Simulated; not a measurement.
# TiPt, mode at q = (0, -0.5, -0.5) of 108.8i cm⁻¹, pattern of space group no. 51: energy from the parent against largest atomic shift, fitted and tested on a withheld row

System: TiPt, mode at q = (0, -0.5, -0.5) of 108.8i cm⁻¹, pattern of space group no. 51, 2 Ti and 2 Pt in the cell. Cell as run: a = 3.140, b = 4.440, c = 4.440 Å, angles 90.0, 90.0, 90.0°, 4 atoms. From the study “TiPt (Pm-3m): a soft mode frozen in”.

Method: DFT PBEsol, scalar-relativistic, plane waves, PAW; PAW set soft_1. Settings shared by all rows: cutoff 420 eV, Methfessel-Paxton occupations, smearing width 0.2 eV. Each path keeps the symmetry of its pattern, so a lower phase may lie along a pattern not tried. Spin-orbit coupling is left out, which can matter for the heavy elements here. A phonon run warned that its eigensolver left some bands unconverged in a pass.

Results; the value marked ? is withheld:

| largest atomic shift (Å) | energy from the parent (meV/atom) |
| --- | --- |
| 0 | 0.00 |
| 0.04 | -3.62 |
| 0.08 | -12.59 |
| 0.14 | ? |
| 0.22 | -28.45 |
| 0.32 | 24.03 |

**Question.** Choose a law, fit it, and give the withheld energy from the parent (largest atomic shift = 0.14 Å).

**Law.** Measured from the parent, where it is zero, the energy is expanded in even powers of the amplitude, as for a mode whose two signs are alike. In symbols, E = c2 u² + c4 u⁴ + c6 u⁶, with energy from the parent in meV/atom.

**Fit.** Least squares on 4 rows gives c2 = -2242.2, c4 = 43139.4 and c6 = -185071.

| largest atomic shift (Å) | computed | fit | computed − fit |
| --- | --- | --- | --- |
| 0.04 | -3.62 | -3.478 | -0.142 |
| 0.08 | -12.59 | -12.632 | 0.042 |
| 0.22 | -28.45 | -28.449 | -0.001 |
| 0.32 | 24.03 | 24.030 | 0.000 |

The quadratic term is negative, so the parent is unstable along this mode; the fit's minimum lies at u = 0.182 Å, 33.7 meV/atom down.

**Prediction.** At largest atomic shift = 0.14 Å the law predicts -28.768 meV/atom. The computed value is -27.24 meV/atom, 1.528 above the prediction (5.3 % of it). The row lies between fitted rows, so this is an interpolation.

So the prediction fails: the law follows the fitted rows but not this one.

Wall times in the study that this comes from, which may hold more runs than are used here (PBEsol, TiPt, cutoff 420 eV), all on 4 threads of Arm Neoverse V2, shared host:

| run | atoms | k-mesh | q-mesh | runs | wall time |
| --- | --- | --- | --- | --- | --- |
| SCF | 2 | 6×6×6 | – | 1 | 0.44 s |
| cell relaxation | 2 | 6×6×6 | – | 1 | 1.7 s |
| cell relaxation | 2 | 14×14×14 | – | 1 | 4.3 s |
| cell relaxation | 2 | 16×16×16 | – | 1 | 5 s |
| DFPT phonons | 2 | 16×16×16 | – | 1 | 18 s |
| DFPT phonons | 2 | 16×16×16 | 4×4×4 | 3 | 9 to 9.8 min each |
| SCF | 2 | 16×16×16 | – | 2 | 1.4 to 1.5 s each |
| SCF | 4 | 14×10×10 | – | 6 | 5.8 to 10 s each |

[Hosts, paths, dates, database ids (printed as entryN), source tags and the programs' standing remarks are cut or masked in the printed files.]
